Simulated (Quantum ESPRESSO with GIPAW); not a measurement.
# 13C and 1H NMR of CH6FN, calculated, part 2 of 2

Wanted: NMR shieldings for each site of CH6FN.

Quantum ESPRESSO with GIPAW; PBEsol.

So far. Step 3 (Shieldings): An axis of order three or more runs through F, N and C, so two principal values coincide and the skew is ±1. In this run the largest span is that of F (site symmetry 3m), with principal values 181.4, 307.5 and 307.5 ppm. On H(2) the most shielded direction lies along its short bond to N. Step 4 (From shieldings to shifts): The 2 H sites spread over 7.16 ppm in shielding, from H(2) (least shielded) to H(1).

### 4. From shieldings to shifts (continued)

Simulated spectrum: 13C MAS at 5 kHz, 14.1 T (151.0 MHz), lines broadened by 0.8 ppm; rigid lattice, with dipolar and J couplings left out. Lines over 1.5 % of the strongest (ppm: area): 51.4: 0.06, 18.3: 1.00, -14.9: 0.04. Spinning sidebands lie 33.1 ppm apart.

Simulated spectrum: 1H MAS at 25 kHz, 23.5 T (1000.6 MHz), lines broadened by 0.5 ppm; rigid lattice, with dipolar and J couplings left out. Its lines over 1.5 % of the strongest:

```csv
δ (ppm),area
32.96,0.03
7.97,0.94
2.02,1.00
-17.01,0.03
```

Spinning sidebands lie 25.0 ppm apart.

At this broadening the 2 isotropic lines are resolved; in a real sample the residual dipolar coupling among these abundant spins may hide that.

### 5. Cost against result

Each row names what was changed: the structure as given shows what the relaxation did; another mesh tests the sampling of the zone; another functional shows how far the paramagnetic term hangs on the exchange-correlation form; another cutoff tests the basis.

Changes of σ_iso (ppm) against the run above (PBEsol, cutoffs 55 and 340 Ry, mesh 4×4×4, 5 min). Times are CPU times of pw.x and gipaw.x together, on 4 MPI ranks of Arm Neoverse V1, shared host; on a shared host they are rough.

```csv
run,CPU time,f-sum miss,F,N,C,H(1),H(2)
structure as given,5 min,0.0029,+1.8,+1.9,+0.8,+0.12,+0.33
mesh 5×5×5,7 min,0.0025,+0.1,+0.0,+0.0,-0.00,-0.00
LDA,4.9 min,0.0030,-10.6,-1.3,-1.8,-0.33,-0.21
cutoffs 45 and 340 Ry (coarse on purpose),4.7 min,0.0044,-0.3,-0.2,+0.1,-0.07,-0.05
```

The largest move is -10.6 ppm, on F, from LDA.

### 6. What goes wrong with a poor setting

One more run, with a slip of the kind that is easily made.

Input file scf.in:

```
&control
  calculation = 'scf'
  prefix = 'x'
  outdir = './tmp/'
  pseudo_dir = './'
/
&system
  ibrav = 0
  nat = 9
  ntyp = 4
  ecutwfc = 55
  ecutrho = 340
  nbnd = 11
/
&electrons
  conv_thr = 1.0d-10
  mixing_beta = 0.7
  electron_maxstep = 100
/
ATOMIC_SPECIES
  F 18.998 F.pbesol-n-kjpaw_psl.1.0.0-gipaw.UPF
  N 14.007 N.pbesol-n-kjpaw_psl.1.0.0-gipaw.UPF
  C 12.011 C.pbesol-n-kjpaw_psl.1.0.0-gipaw.UPF
  H 1.008 H.pbesol-kjpaw_psl.1.0.0-gipaw.UPF
CELL_PARAMETERS angstrom
  2.24327493 1.29515538 4.55075377
  -2.24327493 1.29515538 4.55075377
  0.00000000 -2.59031076 4.55075377
ATOMIC_POSITIONS crystal
  F 0.99831785 0.99831785 0.99831785
  N 0.38288819 0.38288819 0.38288819
  C 0.49124737 0.49124737 0.49124737
  H 0.65209879 0.25363370 0.65209879
  H 0.65209879 0.65209879 0.25363370
  H 0.61660854 0.22728588 0.22728588
  H 0.25363370 0.65209879 0.65209879
  H 0.22728588 0.22728588 0.61660854
  H 0.22728588 0.61660854 0.22728588
K_POINTS automatic
  1 1 1 0 0 0
```

On the command line:

```console
$ mpirun -np 4 pw.x -in scf.in > scf.out
```

This SCF reached its threshold; then the response:

Input file nmr.in:

```
&inputgipaw
  job = 'nmr'
  prefix = 'x'
  tmp_dir = './tmp/'
  restart_mode = 'from_scratch'
  verbosity = 'low'
  q_gipaw = 0.01
  spline_ps = .true.
  conv_threshold = 1.0d-11
  use_nmr_macroscopic_shape = .false.
  pawproj(1) = .true.
  pawproj(2) = .true.
  pawproj(3) = .true.
  pawproj(4) = .true.
/
```

On the command line:

```console
$ mpirun -np 4 gipaw.x -in nmr.in > nmr.out
```

Log:

```text
[banner, memory and clock lines left out]
[a note of our patched build left out]

     Parallelizing q-star over 1 images

     IMPORTANT: XC functional enforced from input :
     Exchange-correlation= PBESOL
                           (   1   4  10   8   0   0   0)
     Any further DFT definition will be discarded
     Please, verify this is what you really want

     In N.pbesol-n-kjpaw_psl.1.0.0-gipaw.UPF the largest augmentation function (projectors 1 and 4, L = 1) is 9.4 times
     as large as its charge; the limit is 4.5
     Functions over the limit replaced by smooth ones with the moment of the charge, as in the saved run: 2

     Check: negative core charge=   -0.000006
[...]
projs nearly linearly dependent: l=0  n1,n2= 1, 2  s=  0.99970544
[...]
alpha_pv=     37.6278 eV

     spline_ps is .false., expect some extrapolation errors

     q-space interpolation up to    66.00 Rydberg

     GIPAW job: nmr
     NMR macroscopic correction: no
[...]
Computing the magnetic susceptibility     isolve=0    ethr=  0.1000E-10
[...]
F       1    anisotropy:   -805.43    eta:    0.0000
[...]
Atom  2  N   pos: (  0.000000 -0.000000  0.998275)  Total sigma:         123.54
[...]
N       2    anisotropy:   -338.46    eta:    0.0000
[...]
Atom  3  C   pos: (  0.000000  0.000000  1.280792)  Total sigma:          90.51
[...]
C       3    anisotropy:    -47.78    eta:    0.0000
[...]
Atom  4  H   pos: (  0.170705 -0.098557  1.353871)  Total sigma:          23.59
[...]
H       4    anisotropy:      6.43    eta:    0.9833
[...]
Atom  5  H   pos: ( -0.000000  0.197113  1.353871)  Total sigma:          23.59
[...]
Atom  6  H   pos: (  0.166788  0.096295  0.930935)  Total sigma:          15.72
[...]
H       6    anisotropy:     25.89    eta:    0.2765
[...]
Atom  7  H   pos: ( -0.170705 -0.098557  1.353871)  Total sigma:          23.59
[...]
Atom  8  H   pos: (  0.000000 -0.192591  0.930935)  Total sigma:          15.72
[...]
Atom  9  H   pos: ( -0.166788  0.096295  0.930935)  Total sigma:          15.72
[...]
```

It took 6.1 s on 4 MPI ranks of Arm Neoverse V1, shared host; peak memory 0.36 GiB.

The run ends without an error, but the fault (Gamma alone for a small cell) moves σ_iso of F by -422.8 ppm (both without the shape term); the f-sum rule is missed by 1.2 electrons. Its numbers are not to be used. The induced current is an integral over the zone, which one k-point of a small cell samples far too coarsely.

### 7. What came out

```
13C shift                        : 18.3 ppm
1H shift                         : 7.97, 2.02 ppm
19F shielding without shape term : 265.5 ppm
15N shielding without shape term : 205.8 ppm
```

In words: 13C has one site (CNH3), with isotropic shift 18.3 ppm. 1H has 2 sites, in the ratio 1:1: H(2) (bound to N, H bond to F at 1.62 Å) at a shift of 7.97 and H(1) (bound to C) at a shift of 2.02 ppm. Going to mesh 5×5×5 changes no isotropic shielding by more than 0.071 ppm, so the main run is converged in that respect. A higher cutoff was not carried through on these files. The largest change with the functional is 10.6 ppm in absolute shielding; part of that drops out once each functional has its own reference line. Hydrogen's values are less sure: spans of ¹H carry errors of some ppm on PAW files, the bulk susceptibility matters on its narrow scale, and it is treated as a fixed classical nucleus at 0 K. Groups such as CNH3 and NCH3 often reorient fast at room temperature, which averages anisotropies and couplings that this rigid-lattice calculation keeps whole. This build of gipaw.x prints that it is not audited and that its numbers are no references by themselves. It also reports spline_ps as false although the input sets it; why was not traced. The sphere term behind these shifts is unreliable in hexagonal and trigonal cells, by up to a few ppm.

[Banner, clock, file and message-heading lines were taken out of the pw.x and gipaw.x logs.]

[Logs are printed without paths, hosts, clocks, repeated set-up lines and the standing remarks that a program may print on its own settings, such as how far it seeks lower states.]

[Hosts, paths, dates, database ids (printed as entryN), source tags and the programs' standing remarks are cut or masked in the printed files.]

[Where no reference line passes its bar on scatter, no shift is given, so a measured shift of this compound may stand uncompared.]

[This study's Quantum ESPRESSO runs used a patched development version (8.0dev).]
